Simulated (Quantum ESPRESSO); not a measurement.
# Bands by layer and vacuum level of bilayer GeS2, part 2 of 8

Wanted: the bands by layer, the work function or ionisation potential, and valence spectra of bilayer GeS2.

Quantum ESPRESSO 7.5; DFT, PBEsol, plane waves, ultrasoft GBRV pseudopotentials, scalar-relativistic.

So far, gap on the k-mesh (eV): step 2 (the crystal that the slab is cut from) 1.04.

## Step 3: Relaxing the atoms

System of this step: GeS2. The cell holds 6 atoms: 4 S and 2 Ge. Cell: a = 3.487 Å, b = 3.487 Å, c = 23.500 Å, α = 90.0°, β = 90.0°, γ = 90.0°. It derives from GeS2. How the cell was made: sheets cut from a layered crystal; 2 sheets. Regions: L1, 1 atom (1 S); L2, 1 atom (1 Ge); L3, 1 atom (1 S); rest, 3 atoms (2 S and 1 Ge). Vacuum lies along c.

Levels and vacuum steps follow bond lengths, so the atoms are relaxed first. A dispersion term is on, which sets the spacing of the sheets.

Input file relax.in:

```
&control
  calculation = 'relax'
  prefix = 'pes'
  outdir = './tmp'
  pseudo_dir = './pp'
  tprnfor = .true.
  nstep = 45
  forc_conv_thr = 0.00117
/
&system
  ibrav = 0
  nat = 6
  ntyp = 2
  ecutwfc = 40.0
  ecutrho = 200.0
  occupations = 'smearing'
  nbnd = 34
  smearing = 'fd'
  degauss = 0.00147
  vdw_corr = 'dft-d3'
  dftd3_version = 4
/
&electrons
  conv_thr = 6e-09
  mixing_beta = 0.3
  electron_maxstep = 120
  mixing_mode = 'local-TF'
/
&ions
/
ATOMIC_SPECIES
S 32.0600 s_pbesol_v1.4.uspp.F.UPF
Ge 72.6300 ge_pbesol_v1.4.uspp.F.UPF
CELL_PARAMETERS angstrom
 3.487349550 0.000000000 0.000000000
 0.000000000 3.487349550 0.000000000
 0.000000000 0.000000000 23.500184640
ATOMIC_POSITIONS crystal
S 0.500000000 0.000000000 0.680853571
Ge 0.500000000 0.500000000 0.621067413
S 0.000000000 0.500000000 0.561281254
S 0.500000000 0.000000000 0.438718746
Ge 0.000000000 0.000000000 0.378932587
S 0.000000000 0.500000000 0.319146429
K_POINTS automatic
6 6 1 0 0 0
```

Run with:

```console
$ OMP_NUM_THREADS=1 mpirun -n 8 pw.x -nk 4 -in relax.in > relax.out
```

The log of the run:

```text
[banner, memory and clock lines left out]
Program PWSCF v.7.5 starts

          URL

     Message from routine setup:
     using ibrav=0 with symmetry is DISCOURAGED, use correct ibrav instead

     bravais-lattice index     =            0
     lattice parameter (alat)  =       6.5901  a.u.
     unit-cell volume          =    1928.6740 (a.u.)^3
     number of atoms/cell      =            6
     number of atomic types    =            2
     number of electrons       =        52.00
     number of Kohn-Sham states=           34
     kinetic-energy cutoff     =      40.0000  Ry
     charge density cutoff     =     200.0000  Ry
     scf convergence threshold =      6.0E-09
     mixing beta               =       0.3000
     number of iterations used =            8  local-TF  mixing
     energy convergence thresh.=      1.0E-04
     force convergence thresh. =      1.2E-03
     Exchange-correlation= SLA  PW   PSX  PSC
                           (   1   4  10   8   0   0   0)
     nstep                     =           45

     celldm(1)=   6.590136  celldm(2)=   0.000000  celldm(3)=   0.000000
     celldm(4)=   0.000000  celldm(5)=   0.000000  celldm(6)=   0.000000

     crystal axes: (cart. coord. in units of alat)
               a(1) = (   1.000000   0.000000   0.000000 )
               a(2) = (   0.000000   1.000000   0.000000 )
               a(3) = (   0.000000   0.000000   6.738695 )

     reciprocal axes: (cart. coord. in units 2 pi/alat)
               b(1) = (  1.000000  0.000000  0.000000 )
               b(2) = (  0.000000  1.000000  0.000000 )
               b(3) = (  0.000000  0.000000  0.148397 )

     PseudoPot. # 1 for S  read from file:
     ./pp/s_pbesol_v1.4.uspp.F.UPF
     Pseudo is Ultrasoft + core correction, Zval =  6.0
     Generated by new atomic code, or converted to UPF format
     Using radial grid of  907 points,  6 beta functions with:
                l(1) =   0
                l(2) =   0
                l(3) =   1
                l(4) =   1
                l(5) =   2
                l(6) =   2
     Q(r) pseudized with  8 coefficients,  rinner =    1.300   1.300   1.300
                                                       1.300   1.300

     PseudoPot. # 2 for Ge read from file:
     ./pp/ge_pbesol_v1.4.uspp.F.UPF
     Pseudo is Ultrasoft + core correction, Zval = 14.0
     Generated by new atomic code, or converted to UPF format
     Using radial grid of  873 points,  6 beta functions with:
                l(1) =   0
                l(2) =   0
                l(3) =   1
                l(4) =   1
                l(5) =   2
                l(6) =   2
     Q(r) pseudized with  8 coefficients,  rinner =    1.400   1.400   1.400
                                                       1.400   1.400

     atomic species   valence    mass     pseudopotential
     S                 6.00    32.06000     S ( 1.00)
     Ge               14.00    72.63000     Ge( 1.00)

      8 Sym. Ops., with inversion, found ( 4 have fractional translation)

   Cartesian axes

     site n.     atom                  positions (alat units)
         1        S      tau(   1) = (   0.5000000   0.0000000   4.5880645  )
         2        Ge     tau(   2) = (   0.5000000   0.5000000   4.1851838  )
         3        S      tau(   3) = (   0.0000000   0.5000000   3.7823031  )
         4        S      tau(   4) = (   0.5000000   0.0000000   2.9563918  )
         5        Ge     tau(   5) = (   0.0000000   0.0000000   2.5535111  )
         6        S      tau(   6) = (   0.0000000   0.5000000   2.1506304  )

     DFT-D3 Dispersion Correction (3-body terms):
       Reference C6 values for interpolation:

         atom   Coordination number   C6
         S          0.000           268.01
         S          0.995           261.99
         S          1.990           251.62
         Ge         0.000           727.09
         Ge         0.943           633.70
         Ge         1.945           573.31
         Ge         2.919           459.90
         Ge         3.897           360.58

       Values used:

         atom   Coordination number  R0_AB[au]  C6      C8
         S          2.165            3.128    251.67  12329.61
         Ge         4.260            3.649    360.70  33221.24
         S          2.214            3.128    251.65  12328.85
         S          2.214            3.128    251.65  12328.85
         Ge         4.260            3.649    360.70  33221.24
         S          2.165            3.128    251.67  12329.61

         Molecular C6 ( Ry / a.u.^6 ) =     10281.01

     number of k points=    16  Fermi-Dirac smearing, width (Ry)=  0.0015
                       cart. coord. in units 2pi/alat
        k(    1) = (   0.0000000   0.0000000   0.0000000), wk =   0.0555556
        k(    2) = (   0.0000000   0.1666667   0.0000000), wk =   0.1111111
        k(    3) = (   0.0000000   0.3333333   0.0000000), wk =   0.1111111
        k(    4) = (   0.0000000  -0.5000000   0.0000000), wk =   0.0555556
        k(    5) = (   0.1666667   0.1666667   0.0000000), wk =   0.2222222
        k(    6) = (   0.1666667   0.3333333   0.0000000), wk =   0.2222222
        k(    7) = (   0.1666667  -0.5000000   0.0000000), wk =   0.1111111
        k(    8) = (   0.3333333   0.3333333   0.0000000), wk =   0.2222222
        k(    9) = (   0.3333333  -0.5000000   0.0000000), wk =   0.1111111
        k(   10) = (  -0.5000000  -0.5000000   0.0000000), wk =   0.0555556
        k(   11) = (   0.1666667   0.0000000   0.0000000), wk =   0.1111111
        k(   12) = (   0.3333333   0.0000000   0.0000000), wk =   0.1111111
        k(   13) = (  -0.5000000   0.0000000   0.0000000), wk =   0.0555556
        k(   14) = (   0.3333333   0.1666667   0.0000000), wk =   0.2222222
        k(   15) = (  -0.5000000   0.1666667   0.0000000), wk =   0.1111111
        k(   16) = (  -0.5000000   0.3333333   0.0000000), wk =   0.1111111

     Dense  grid:    91975 G-vectors     FFT dimensions: (  30,  30, 200)

     Smooth grid:    66019 G-vectors     FFT dimensions: (  30,  30, 180)

     Initial potential from superposition of free atoms

     starting charge      51.9982, renormalised to      52.0000

     negative rho (up, down):  1.988E-04 0.000E+00
     Starting wfcs are   34 randomized atomic wfcs

     per-process dynamical memory:    70.5 Mb

     Self-consistent Calculation

     iteration #  1     ecut=    40.00 Ry     beta= 0.30
     Davidson diagonalization with overlap
     ethr =  1.00E-02,  avg # of iterations =  4.3

     Threshold (ethr) on eigenvalues was too large:
     Diagonalizing with lowered threshold

[...]
Threshold (ethr) on eigenvalues was too large:
     Diagonalizing with lowered threshold

[...]
End of self-consistent calculation

[...]
k = 0.1667-0.5000 0.0000 (  8230 PWs)   bands (ev):

[...]
k = 0.3333-0.5000 0.0000 (  8202 PWs)   bands (ev):

[...]
k =-0.5000-0.5000 0.0000 (  8236 PWs)   bands (ev):

[...]
-2.2589  -2.2589   1.4373   1.4373   2.3665   2.3665 
[... cut ...]
 3.7

[...]
End of self-consistent calculation

[...]
k = 0.0000-0.5000 0.0000 (  8246 PWs)   bands (ev):

[...]
k = 0.1667-0.5000 0.0000 (  8230 PWs)   bands (ev):

[...]
k = 0.3333-0.5000 0.0000 (  8202 PWs)   bands (ev):

[...]
k =-0.5000-0.5000 0.0000 (  8236 PWs)   bands (ev):

[...]
k =-0.5000 0.0000 0.0000 (  8246 PWs)   bands (ev):

[...]
k =-0.5000 0.1667 0.0000 (  8230 PWs)   bands (ev):

[...]
k =-0.5000 0.3333 0.0000 (  8202 PWs)   bands (ev):

[...]
the Fermi energy is     0.2048 ev

!    total energy              =    -522.62763127 Ry
[...]
smearing contrib. (-TS)   =      -0.00000000 Ry
     internal energy E=F+TS    =    -522.62763127 Ry

     The total energy is F=E-TS. E is the sum of the following terms:
     one-electron contribution =   -2164.01074619 Ry
     hartree contribution      =    1104.96882952 Ry
     xc contribution           =    -148.61486491 Ry
     ewald contribution        =     685.10715703 Ry
     DFT-D3 Dispersion         =      -0.07800673 Ry

     convergence has been achieved in  11 iterations

[...]
Forces acting on atoms (cartesian axes, Ry/au):

     atom    1 type  1   force =     0.00000000    0.00000000   -0.00820169
     atom    2 type  2   force =     0.00000000    0.00000000   -0.00193459
     atom    3 type  1   force =     0.00000000    0.00000000    0.00520941
     atom    4 type  1   force =     0.00000000    0.00000000   -0.00520941
     atom    5 type  2   force =     0.00000000    0.00000000    0.00193459
     atom    6 type  1   force =     0.00000000    0.00000000    0.00820169

     Total force =     0.014011     Total SCF correction =     0.000020
     Energy error            =      2.8E-04 Ry
     Gradient error          =      8.2E-03 Ry/Bohr

     number of scf cycles    =  10
     number of bfgs steps    =   9

     energy             old  =    -522.6273463589 Ry
     energy             new  =    -522.6276312738 Ry

     CASE: energy            _new < energy            _old

     new trust radius        =       0.0642794960 bohr
     new conv_thr            =       0.0000000002 Ry

ATOMIC_POSITIONS (crystal)
S                0.5000000000        0.0000000000        0.6779047329
Ge               0.5000000000        0.5000000000        0.6172039816
S                0.0000000000        0.5000000000        0.5563860870
S                0.5000000000        0.0000000000        0.4436139130
Ge               0.0000000000        0.0000000000        0.3827960184
S                0.0000000000        0.5000000000        0.3220952671

     XML data file
     NEW-OLD atomic charge density approx. for the potential

[...]
per-process dynamical memory:   100.1 Mb

     Self-consistent Calculation

[...]
total energy              =    -522.62803459 Ry
     estimated scf accuracy    <       0.00000313 Ry

     iteration #  5     ecut=    40.00 Ry     beta= 0.30
     Davidson diagonalization with overlap
     ethr =  6.02E-09,  avg # of iterations =  1.3

     negative rho (up, down):  6.342E-05 0.000E+00

     total energy              =    -522.62803486 Ry
     estimated scf accuracy    <       0.00000035 Ry

     iteration #  6     ecut=    40.00 Ry     beta= 0.30
     Davidson diagonalization with overlap
     ethr =  6.66E-10,  avg # of iterations =  2.6

     negative rho (up, down):  6.102E-05 0.000E+00

     total energy              =    -522.62803493 Ry
     estimated scf accuracy    <       0.00000007 Ry

     iteration #  7     ecut=    40.00 Ry     beta= 0.30
     Davidson diagonalization with overlap
     ethr =  1.36E-10,  avg # of iterations =  2.6

     negative rho (up, down):  5.390E-05 0.000E+00

     total energy              =    -522.62803491 Ry
     estimated scf accuracy    <       0.00000006 Ry

     iteration #  8     ecut=    40.00 Ry     beta= 0.30
     Davidson diagonalization with overlap
     ethr =  1.19E-10,  avg # of iterations =  1.2

     negative rho (up, down):  5.424E-05 0.000E+00

     total energy              =    -522.62803490 Ry
     estimated scf accuracy    <          8.3E-09 Ry

     iteration #  9     ecut=    40.00 Ry     beta= 0.30
     Davidson diagonalization with overlap
     ethr =  1.60E-11,  avg # of iterations =  2.5

     negative rho (up, down):  5.363E-05 0.000E+00

     total energy              =    -522.62803490 Ry
     estimated scf accuracy    <          1.0E-09 Ry

     iteration # 10     ecut=    40.00 Ry     beta= 0.30
     Davidson diagonalization with overlap
     ethr =  1.97E-12,  avg # of iterations =  4.0

     negative rho (up, down):  5.363E-05 0.000E+00

     total energy              =    -522.62803490 Ry
     estimated scf accuracy    <          6.4E-10 Ry

     iteration # 11     ecut=    40.00 Ry     beta= 0.30
     Davidson diagonalization with overlap
     ethr =  1.23E-12,  avg # of iterations =  1.6

     negative rho (up, down):  5.400E-05 0.000E+00

     total energy              =    -522.62803490 Ry
     estimated scf accuracy    <          2.9E-10 Ry

     iteration # 12     ecut=    40.00 Ry     beta= 0.30
     Davidson diagonalization with overlap
     ethr =  5.60E-13,  avg # of iterations =  2.0

     negative rho (up, down):  5.239E-05 0.000E+00

     End of self-consistent calculation

[...]
k = 0.0000 0.1667 0.0000 (  8279 PWs)   bands (ev):

[...]
k = 0.0000 0.3333 0.0000 (  8221 PWs)   bands (ev):

[...]
k = 0.0000-0.5000 0.0000 (  8246 PWs)   bands (ev):

[...]
k = 0.1667 0.1667 0.0000 (  8253 PWs)   bands (ev):

[...]
k = 0.1667 0.3333 0.0000 (  8233 PWs)   bands (ev):

[...]
k = 0.1667-0.5000 0.0000 (  8230 PWs)   bands (ev):

[...]
4.9946   4.9946

          k = 0.3333 0.3333 0.0000 (  8222 PWs)   bands (ev):

[...]
6.0692   6.6180

          k = 0.3333-0.5000 0.0000 (  8202 PWs)   bands (ev):

[...]
6.0057   6.0057

          k =-0.5000-0.5000 0.0000 (  8236 PWs)   bands (ev):

[...]
5.8351   5.8351

          k = 0.1667 0.0000 0.0000 (  8279 PWs)   bands (ev):

[...]
5.0965   5.1599

          k = 0.3333 0.0000 0.0000 (  8221 PWs)   bands (ev):

[...]
4.9030   5.2070

          k =-0.5000 0.0000 0.0000 (  8246 PWs)   bands (ev):

   -25.5236 -25.5236 -25.5034 -25.5034 -25.4980 -25.4980 -25.4707 -25.4707
   -25.4478 -25.4478 -13.9390 -13.9390 -12.9028 -12.9028  -8.7042  -8.7042
    -5.0754  -5.0754  -3.5826  -3.5826  -2.9879  -2.9879  -2.4216  -2.4216
    -0.4538  -0.4538   1.2069   1.2069   3.8225   3.8225   4.4431   4.4431
     4.8146   4.8146

          k = 0.3333 0.1667 0.0000 (  8233 PWs)   bands (ev):

   -25.5196 -25.5196 -25.5101 -25.5101 -25.4914 -25.4914 -25.4743 -25.4743
   -25.4480 -25.4480 -14.1501 -14.0935 -12.8746 -12.7236  -8.1602  -8.0157
    -5.3375  -4.7449  -4.1556  -4.1471  -3.4175  -3.2251  -2.4457  -1.9607
    -1.3723  -1.0621   1.8963   2.3896   3.6918   3.8434   3.9605   4.4036
     5.2510   5.3489

          k =-0.5000 0.1667 0.0
```

Wall time 7.9 min (8 MPI ranks of Arm Neoverse N1, shared host); 63 min of CPU time.

Step by step:

```tsv
step	energy less that of the first step (eV)	largest force (eV/Å)
1	0.0000	0.1586
2	-0.0011	0.1237
3	-0.0019	0.0878
4	-0.0029	0.0475
5	-0.0036	0.0899
6	-0.0043	0.1153
7	-0.0052	0.1343
8	-0.0068	0.1557
9	-0.0093	0.1811
10	-0.0132	0.2109
11	-0.0187	0.2417
12	-0.0261	0.2715
13	-0.0344	0.2933
14	-0.0392	0.2571
15	-0.0472	0.1174
16	-0.0490	0.0094
17	-0.0491	0.0006
```

The atoms that moved most (Å):

```tsv
atom	dx	dy	dz	length
S4	0.000	0.000	0.277	0.277
S3	0.000	0.000	-0.277	0.277
Ge2	0.000	0.000	-0.272	0.272
Ge5	0.000	0.000	0.272	0.272
S6	0.000	0.000	0.268	0.268
S1	0.000	0.000	-0.268	0.268
```

Final coordinates:

```cif
data_structure
_symmetry_space_group_name_H-M 'P 1'
_symmetry_Int_Tables_number 1
_cell_length_a 3.4873
_cell_length_b 3.4873
_cell_length_c 23.5002
_cell_angle_alpha 90.000
_cell_angle_beta 90.000
_cell_angle_gamma 90.000
_cell_volume 285.80
loop_
_atom_site_label
_atom_site_type_symbol
_atom_site_fract_x
_atom_site_fract_y
_atom_site_fract_z
_atom_site_occupancy
S1 S 0.50000 0.00000 0.66947 1
Ge2 Ge 0.50000 0.50000 0.60951 1
S3 S 0.00000 0.50000 0.54950 1
S4 S 0.50000 0.00000 0.45050 1
Ge5 Ge 0.00000 0.00000 0.39049 1
S6 S 0.00000 0.50000 0.33053 1
```

A gap read on the k-mesh alone can miss the band edges.

Numbers from this step:

- free energy: -7110.7471 eV
- Fermi energy: 0.2582 eV
- gap on the k-mesh: 1.206 eV

The relaxation ends 8.2 meV an atom lower, with a largest force of 5.9e-4 eV/Å.

(Continued in part 3 of 8.)

[Logs are printed without paths, hosts, clocks, repeated set-up lines and the standing remarks that a program may print on its own settings, such as how far it seeks lower states.]

[Hosts, paths, dates, database ids (printed as entryN), source tags and the programs' standing remarks are cut or masked in the printed files.]

[Maps of the electrostatic potential energy from the unnamed code leave out the sawtooth potential of an applied field or a dipole correction, so their vacuum need not be flat; work functions include it.]
